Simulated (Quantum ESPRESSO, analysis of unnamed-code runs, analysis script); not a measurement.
**How much does a low cutoff cost V_N in AlN (P6_3mc)? (Quantum ESPRESSO)**

Aim: the levels and formation energies of V_N in AlN (P6_3mc), first at a low plane-wave cutoff, which gives cheap structures, then at a higher one. The model is a cell of 72 host atoms with 1 N taken out.

Calculated with Quantum ESPRESSO 7.5; two cutoffs on one cell.

## (1) Set-up

The cell holds 71 atoms: 36 Al and 35 N. Cell: a = 9.247 Å, b = 9.247 Å, c = 9.873 Å, α = 90.0°, β = 90.0°, γ = 120.0°. It derives from AlN (space group P6_3mc). Nearest the centre at fractional (0.556, 0.444, 0.440): Al57 at 1.87 Å, Al26 at 1.87 Å, Al34 at 1.87 Å, Al33 at 1.89 Å, N59 at 3.04 Å, N63 at 3.04 Å, N28 at 3.04 Å, N32 at 3.04 Å.

Structure file:

```xyz
71
Lattice="9.2468 0.0000 0.0000 -4.6234 8.0080 0.0000 0.0000 0.0000 9.8731" Properties=species:S:1:pos:R:3 pbc="T T T"
Al    1.5411    0.8898    2.4637
Al    0.0000    1.7796    4.9319
N     1.5411    0.8898    4.3488
N     0.0000    1.7796    1.8805
Al    1.5411    0.8898    7.4002
Al    0.0000    1.7796    9.8685
N     1.5411    0.8898    9.2853
N     0.0000    1.7796    6.8170
Al    0.0000    3.5591    2.4637
Al   -1.5411    4.4489    4.9319
N     0.0000    3.5591    4.3488
N    -1.5411    4.4489    1.8805
Al    0.0000    3.5591    7.4002
Al   -1.5411    4.4489    9.8685
N     0.0000    3.5591    9.2853
N    -1.5411    4.4489    6.8170
Al   -1.5411    6.2284    2.4637
Al   -3.0823    7.1182    4.9319
N    -1.5411    6.2284    4.3488
N    -3.0823    7.1182    1.8805
Al   -1.5411    6.2284    7.4002
Al   -3.0823    7.1182    9.8685
N    -1.5411    6.2284    9.2853
N    -3.0823    7.1182    6.8170
Al    4.6234    0.8898    2.4637
Al    3.0823    1.7796    4.9319
N     4.6234    0.8898    4.3488
N     3.0823    1.7796    1.8805
Al    4.6234    0.8898    7.4002
Al    3.0823    1.7796    9.8685
N     4.6234    0.8898    9.2853
N     3.0823    1.7796    6.8170
Al    3.0823    3.5591    2.4637
Al    1.5411    4.4489    4.9319
N     1.5411    4.4489    1.8805
Al    3.0823    3.5591    7.4002
Al    1.5411    4.4489    9.8685
N     3.0823    3.5591    9.2853
N     1.5411    4.4489    6.8170
Al    1.5411    6.2284    2.4637
Al    0.0000    7.1182    4.9319
N     1.5411    6.2284    4.3488
N     0.0000    7.1182    1.8805
Al    1.5411    6.2284    7.4002
Al    0.0000    7.1182    9.8685
N     1.5411    6.2284    9.2853
N     0.0000    7.1182    6.8170
Al    7.7057    0.8898    2.4637
Al    6.1646    1.7796    4.9319
N     7.7057    0.8898    4.3488
N     6.1646    1.7796    1.8805
Al    7.7057    0.8898    7.4002
Al    6.1646    1.7796    9.8685
N     7.7057    0.8898    9.2853
N     6.1646    1.7796    6.8170
Al    6.1646    3.5591    2.4637
Al    4.6234    4.4489    4.9319
N     6.1646    3.5591    4.3488
N     4.6234    4.4489    1.8805
Al    6.1646    3.5591    7.4002
Al    4.6234    4.4489    9.8685
N     6.1646    3.5591    9.2853
N     4.6234    4.4489    6.8170
Al    4.6234    6.2284    2.4637
Al    3.0823    7.1182    4.9319
N     4.6234    6.2284    4.3488
N     3.0823    7.1182    1.8805
Al    4.6234    6.2284    7.4002
Al    3.0823    7.1182    9.8685
N     4.6234    6.2284    9.2853
N     3.0823    7.1182    6.8170
```

Known beforehand: the electronic dielectric constant, (4.51, 4.51, 4.73) along x, y and z, and the static one, (8.19, 8.19, 9.69) along x, y and z, from a response run on this crystal (DFPT, PBEsol, ph.x of Quantum ESPRESSO) at that run's own cell.

The relaxed host is scaled by −1.1 % along all axes; the dielectric constants are those of the unstrained host.

The cell's shortest repeat is 9.2 Å.

## (2) The charge states at 27 Ry

Each charge needs its own total energy at its own relaxed structure. The first state starts from small random displacements of the atoms near the defect, and the others from the structure of a charge already relaxed. A uniform background keeps charged cells neutral.

Method: Quantum ESPRESSO plane-wave DFT, PBEsol, GBRV 1.5 PBEsol potentials. One state in full; the table below says how the others differ.

The input, pw.in:

```
&CONTROL
  calculation = 'relax'
  prefix = 'pwscf'
  outdir = './tmp'
  pseudo_dir = './pseudo'
  tprnfor = .true.
  disk_io = 'low'
  nstep = 70
  forc_conv_thr = 0.0019
  etot_conv_thr = 0.0001
/
&SYSTEM
  ibrav = 0
  nat = 71
  ntyp = 2
  ecutwfc = 27
  ecutrho = 216
  nbnd = 145
  occupations = 'fixed'
  tot_charge = 1
  nosym = .true.
/
&ELECTRONS
  conv_thr = 7d-08
  electron_maxstep = 100
  mixing_beta = 0.5
/
&IONS
  ion_dynamics = 'bfgs'
/
ATOMIC_SPECIES
Al    26.9815 al_pbesol_v1.uspp.F.UPF
N     14.0070 n_pbesol_v1.2.uspp.F.UPF
CELL_PARAMETERS angstrom
   9.2468448369   -0.0000000006    0.0000000000
  -4.6234225671    8.0080026153    0.0000000000
   0.0000000000    0.0000000000    9.8730651250
ATOMIC_POSITIONS crystal
Al     0.2222222233    0.1111111100    0.2495335209
Al     0.1111111100    0.2222222233    0.4995335209
[... 23 atom lines left out ...]
Al     0.4386214706    0.2189962495    0.5013372906
N      0.5543279868    0.1157367847    0.4397077877
N      0.4421870513    0.2256977332    0.1885430190
[... 3 atom lines left out ...]
N      0.4474953649    0.2230651624    0.6860944368
Al     0.5549732105    0.4400401727    0.2527868726
Al     0.4430745325    0.5506600887    0.5025103559
N      0.4417639027    0.5587499565    0.1921642722
[... 3 atom lines left out ...]
N      0.4435795502    0.5502817729    0.6926101415
[... 2 atom lines left out ...]
N      0.5527949068    0.7726278958    0.4376083344
[... 14 atom lines left out ...]
Al     0.7760766103    0.5495037180    0.4994195214
[... 1 atom line left out ...]
N      0.7816020627    0.5598512092    0.1937894471
[... 3 atom lines left out ...]
N      0.7733446817    0.5570990478    0.6910293680
[... 7 atom lines left out ...]
N      0.7777777767    0.8888888900    0.6904664792
K_POINTS crystal
1
0.25 0.25 0.25 1.0
```

The input, pp_potential.in:

```
&INPUTPP
  prefix = 'pwscf'
  outdir = './tmp'
  filplot = 'potential.dat'
  plot_num = 11
/
&PLOT
  nfile = 1
  filepp(1) = 'potential.dat'
  iflag = 3
  output_format = 6
  fileout = 'potential.cube'
/
```

Launch:

```bash
$ OMP_NUM_THREADS=1 mpirun -n 4 pw.x -in pw.in > pw.out
$ OMP_NUM_THREADS=1 mpirun -n 4 pp.x -in pp_potential.in > pp_potential.out
```

The program printed:

```text
[shortened: banners, details of potentials and solvers, and blank lines are left out]
     bravais-lattice index     =            0
     lattice parameter (alat)  =      17.4740  a.u.
     unit-cell volume          =    4933.6278 (a.u.)^3
     number of atoms/cell      =           71
     number of atomic types    =            2
     number of electrons       =       282.00
     number of Kohn-Sham states=          145
     kinetic-energy cutoff     =      27.0000  Ry
     charge density cutoff     =     216.0000  Ry
     scf convergence threshold =      7.0E-08
     mixing beta               =       0.5000
     number of iterations used =            8  plain     mixing
     energy convergence thresh.=      1.0E-04
     force convergence thresh. =      1.9E-03
     Exchange-correlation= SLA  PW   PSX  PSC
                           (   1   4  10   8   0   0   0)
     nstep                     =           70
     crystal axes: (cart. coord. in units of alat)
               a(1) = (   1.000000  -0.000000   0.000000 )
[...]
total energy              =    -950.62548193 Ry
     estimated scf accuracy    <          8.7E-09 Ry
     iteration #  6     ecut=    27.00 Ry     beta= 0.50
[...]
k = 0.2500 0.4330 0.2341 ( 11682 PWs)   bands (ev):
    -7.8091  -7.4840  -7.4730  -7.3364  -7.0420  -7.0366  -6.6360  -6.6076
[...]
highest occupied, lowest unoccupied level (ev):     7.4571   11.0011
!    total energy              =    -950.62548193 Ry
     estimated scf accuracy    <          6.2E-10 Ry
[...]
convergence has been achieved in   6 iterations
     Forces acting on atoms (cartesian axes, Ry/au):
     atom    1 type  1   force =     0.00070762    0.00018340    0.00004989
[...]
Total force =     0.004324     Total SCF correction =     0.000043
[...]
bfgs converged in   9 scf cycles and   8 bfgs steps
[...]
End of BFGS Geometry Optimization
     Final energy             =    -950.6254819340 Ry
[...]
ATOMIC_POSITIONS (crystal)
Al               0.2202395546        0.1102608919        0.2494019438
[...]
JOB DONE.
```

Elapsed: 3.4 min, on 4 MPI ranks of Arm Neoverse V1, shared host; peak memory 1.1 GiB.

The runs, on 4 MPI ranks of Arm Neoverse V1, shared host:

```
charge  moment held (μB)                k-points  occupations    outcome  force calls  largest force component (eV/Å)     time
    +1           no spin  one point at (¼, ¼, ¼)        fixed  converged            9                           0.026  3.4 min
    +3           no spin  one point at (¼, ¼, ¼)        fixed  converged           16                           0.038  6.4 min
    +2                 1  one point at (¼, ¼, ¼)        fixed  converged           13                           0.042   10 min
```

## (3) The charge states at 40 Ry

Each charge needs its own total energy at its own relaxed structure. These runs start from structures relaxed at a lower cutoff in the same cell. A uniform background keeps charged cells neutral.

Method: Quantum ESPRESSO plane-wave DFT, PBEsol, GBRV 1.5 PBEsol potentials. One state in full; the table below says how the others differ.

The input, pw.in:

```
&CONTROL
  calculation = 'relax'
  prefix = 'pwscf'
  outdir = './tmp'
  pseudo_dir = './pseudo'
  tprnfor = .true.
  disk_io = 'low'
  nstep = 70
  forc_conv_thr = 0.00097
  etot_conv_thr = 0.0001
/
&SYSTEM
  ibrav = 0
  nat = 71
  ntyp = 2
  ecutwfc = 40
  ecutrho = 324
  nbnd = 145
  occupations = 'fixed'
  tot_charge = 1
  nosym = .true.
/
&ELECTRONS
  conv_thr = 7d-08
  electron_maxstep = 100
  mixing_beta = 0.5
/
&IONS
  ion_dynamics = 'bfgs'
/
ATOMIC_SPECIES
Al    26.9815 al_pbesol_v1.uspp.F.UPF
N     14.0070 n_pbesol_v1.2.uspp.F.UPF
CELL_PARAMETERS angstrom
   9.2468448369   -0.0000000006    0.0000000000
  -4.6234225671    8.0080026153    0.0000000000
   0.0000000000    0.0000000000    9.8730651250
ATOMIC_POSITIONS crystal
Al     0.2202395546    0.1102608919    0.2494019438
Al     0.1094898854    0.2206828505    0.5003889049
[... 23 atom lines left out ...]
Al     0.4422909183    0.2185634015    0.4994793703
[... 1 atom line left out ...]
N      0.4443463187    0.2223131783    0.1935091937
[... 3 atom lines left out ...]
N      0.4450609500    0.2234851197    0.6886411040
Al     0.5551979219    0.4444512978    0.2454493452
Al     0.4427075301    0.5562015869    0.4998794738
N      0.4444231014    0.5551842287    0.1929844181
[... 3 atom lines left out ...]
N      0.4450521107    0.5540098851    0.6891122546
[... 2 atom lines left out ...]
N      0.5559984862    0.7764472910    0.4399865041
[... 14 atom lines left out ...]
Al     0.7803847072    0.5566825635    0.4995320949
N      0.8872241901    0.4435169593    0.4401422315
N      0.7773485185    0.5552485890    0.1935954896
[... 3 atom lines left out ...]
N      0.7757224301    0.5540934241    0.6887860305
[... 7 atom lines left out ...]
N      0.7776436593    0.8882223272    0.6906749566
K_POINTS crystal
1
0.25 0.25 0.25 1.0
```

pp_potential.in is that of step 2.

The program printed:

```text
[shortened: banners, details of potentials and solvers, and blank lines are left out]
[banner, memory and clock lines left out]
     bravais-lattice index     =            0
     lattice parameter (alat)  =      17.4740  a.u.
     unit-cell volume          =    4933.6278 (a.u.)^3
     number of atoms/cell      =           71
     number of atomic types    =            2
     number of electrons       =       282.00
     number of Kohn-Sham states=          145
     kinetic-energy cutoff     =      40.0000  Ry
     charge density cutoff     =     324.0000  Ry
     scf convergence threshold =      7.0E-08
     mixing beta               =       0.5000
     number of iterations used =            8  plain     mixing
     energy convergence thresh.=      1.0E-04
     force convergence thresh. =      9.7E-04
     Exchange-correlation= SLA  PW   PSX  PSC
                           (   1   4  10   8   0   0   0)
     nstep                     =           70
     crystal axes: (cart. coord. in units of alat)
[...]
iteration #  2     ecut=    40.00 Ry     beta= 0.50
     total energy              =    -951.26849525 Ry
     estimated scf accuracy    <       0.00000064 Ry
     iteration #  3     ecut=    40.00 Ry     beta= 0.50
[...]
k = 0.2500 0.4330 0.2341 ( 21077 PWs)   bands (ev):
    -7.7820  -7.4557  -7.4450  -7.3079  -7.0127  -7.0066  -6.6045  -6.5760
[...]
highest occupied, lowest unoccupied level (ev):     7.4464   10.9966
!    total energy              =    -951.26849537 Ry
     estimated scf accuracy    <       0.00000006 Ry
[...]
convergence has been achieved in   3 iterations
     Forces acting on atoms (cartesian axes, Ry/au):
     atom    1 type  1   force =     0.00052446    0.00007101    0.00011921
[...]
Total force =     0.003248     Total SCF correction =     0.000592
[...]
bfgs converged in   2 scf cycles and   1 bfgs steps
[...]
End of BFGS Geometry Optimization
     Final energy             =    -951.2684953661 Ry
[...]
ATOMIC_POSITIONS (crystal)
Al               0.2202850300        0.1102715966        0.2494032283
```

Elapsed: 92 s, on 4 MPI ranks; peak memory 1.3 GiB.

The runs, on 4 MPI ranks of Arm Neoverse V1, shared host:

```
charge  moment held (μB)                k-points  occupations    outcome  force calls  largest force component (eV/Å)     time
    +1           no spin  one point at (¼, ¼, ¼)        fixed  converged            2                           0.017     92 s
    +3           no spin  one point at (¼, ¼, ¼)        fixed  converged            4                           0.015  2.6 min
    +2                 1  one point at (¼, ¼, ¼)        fixed  converged            4                           0.023  5.1 min
```

## (4) Corrections

A charged cell interacts with its periodic copies and the background. The energy of a point charge, screened by the host's static dielectric constant, removes the leading part. The potential at far atoms (Gaussian weight of 0.7 Å), less the host's and less the model's, gives a shift, which enters times the charge. Each cutoff has its own host run, band edges and elemental references.

The cutoff of 27 Ry, by state, in eV:

```
charge  moment (μB)  energy over the host, electrons at the valence top  point-charge term  shift at far sites  its spread  correction
    +1            0                                             275.825              0.264              -0.126       0.022       0.137
    +3            0                                             274.614              2.373              -0.299       0.126       1.477
    +2            1                                             275.348              1.055              -0.203       0.060       0.648
```

The cutoff of 40 Ry, by state, in eV:

```
charge  moment (μB)  energy over the host, electrons at the valence top  point-charge term  shift at far sites  its spread  correction
    +1            0                                             276.064              0.264              -0.126       0.022       0.138
    +3            0                                             274.829              2.373              -0.298       0.126       1.478
    +2            1                                             275.575              1.055              -0.202       0.061       0.652
```

## (5) Side by side

Gap and levels in eV, each from its own valence top; in brackets without the correction:

```
cutoff    gap         (+3/+2)         (+2/+1)
 27 Ry  4.307  -0.094 (0.734)  -0.034 (0.477)
 40 Ry  4.350  -0.080 (0.746)  -0.025 (0.489)
```

Formation energies in eV, Fermi level at the valence top, the exchanged atoms taken from or given to their elements:

```
charge  27 Ry  40 Ry  difference
    +3  3.056  3.005      -0.051
    +2  2.962  2.925      -0.037
    +1  2.928  2.900      -0.028
```

## (6) Results

- difference in the gap: 0.043 eV
- largest difference in a level: 0.014 eV
- largest difference in a formation energy: 0.051 eV

In words: The corrected levels differ by at most 0.014 eV, at (+3/+2), the gaps by 0.043 eV and the formation energies by 0.051 eV. The cutoff of 27 Ry gives no stable level inside the gap between charges +1 and +3, with (+2/+1) at -0.03 (just under the valence top) eV from the valence top, in a gap of 4.31 eV (charges +1 to +3 were run). The cutoff of 40 Ry gives no stable level inside the gap between charges +1 and +3, with (+2/+1) at -0.03 (just under the valence top) eV from the valence top, in a gap of 4.35 eV (charges +1 to +3 were run). From the first structures the second relaxations gained under 0.001 eV. The remarks that follow take the numbers of the cutoff of 40 Ry. Of the steps between neighbouring charges, (+3/+2) (-0.08 eV) and (+2/+1) (-0.03 eV) lie outside the gap. Where such a step puts a carrier into a host band, it costs more at these k-points than at the band edge (no band-filling term is applied), and its value means little; where the carrier stays bound, the too small gap or a large relaxation puts the step outside. (+2/+1) lies within 0.15 eV of a band edge, inside the error of the method. The cell is strained by -1.05 % along each axis, and the dielectric constants are those of the unstrained crystal. At this k-point the host supercell misses the unit cell's energy on a dense mesh by 0.016 eV an atom, so the levels may move on a mesh. The largest move off an ideal site is 0.0 Å at charge +1 and 0.6 Å at +3; each charge was relaxed from one start, so a lower structure may have been missed. At charge +1, the lowest that was run, an empty one-electron level stands about 3.7 eV above the valence top, so further levels may lie in the gap at charges that weren't run. The potential shift scatters over the far sites; times the charge that is up to 0.38 eV, a measure of how far the corrections hold. Under Al-rich conditions the lowest formation energy of the charges run is negative for Fermi levels from 0.00 to 0.07 eV. The elemental reference is the N2 molecule, taken at 0 K, with no correction of the binding and no zero-point energy. Core time for the states listed: 80 min with the cutoff of 27 Ry, the first from displaced ideal sites and the others chained to it, 37 min with the cutoff of 40 Ry from relaxed ones, on shared hosts. Two cutoffs alone don't show that the higher one is converged. Keep in mind: one k-point off the zone centre stands for the whole zone; PBEsol makes the gap too small and tends to spread out bound carriers.

[Logs are printed without paths, hosts, clocks, repeated set-up lines and the standing remarks that a program may print on its own settings, such as how far it seeks lower states.]

[Hosts, paths, dates, database ids (printed as entryN), source tags and the programs' standing remarks are cut or masked in the printed files.]

[Where a table of states has a column of steps, it counts the stored structures, which are thinned; the runs took as many ionic steps or more.]

[For some hosts the program warned that the k-mesh of the response run may be too coarse for force constants and the static dielectric constant; such warnings are not shown here.]
